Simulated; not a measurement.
**TiH (Fm-3m): the cell at rest**

The structure is cubic, space group Fm-3m (No. 225). The conventional cell has a = 4.103 Å, b = 4.103 Å, c = 4.103 Å, α = 90.00°, β = 90.00°, γ = 90.00°. Nearest to Ti lie 6 H at 2.05 Å. H has 6 Ti at 2.05 Å nearest. Farther neighbours are not listed.

```xyz
2
Lattice="0.0000 2.0516 2.0516 2.0516 0.0000 2.0516 2.0516 2.0516 0.0000" Properties=species:S:1:pos:R:3 pbc="T T T"
Ti    0.0000    0.0000    0.0000
H     2.0516    2.0516    2.0516
```

- method: DFT LDA, scalar-relativistic, plane waves, PAW
- program: unnamed code
- settings of one run: cutoff 420 eV, 16×16×16 k-mesh, Methfessel-Paxton occupations, smearing width 0.15 eV
- cost: 3 runs, 5.5 s in all on 4 threads of Arm Neoverse V2, shared host (the runs of this entry)
- notes: The runs are without spin polarisation, although the cell has an odd electron count.
- space group after relaxation (within 0.01 Å): Fm-3m
- lattice constant a: 4.103 Å
- lattice constant b: 4.103 Å
- lattice constant c: 4.103 Å
- volume per atom: 8.63 Å³

The forces vanish by symmetry and the pressure is 0.000 GPa, within the tolerances set. The cell now holds 8.63 Å³/atom. The relaxation keeps the symmetry of its start, so it says nothing on stability against lower symmetry.

[Logs are printed without paths, hosts, clocks, repeated set-up lines and the standing remarks that a program may print on its own settings, such as how far it seeks lower states.]

[Hosts, paths, dates, database ids (printed as entryN), source tags and the programs' standing remarks are cut or masked in the printed files.]
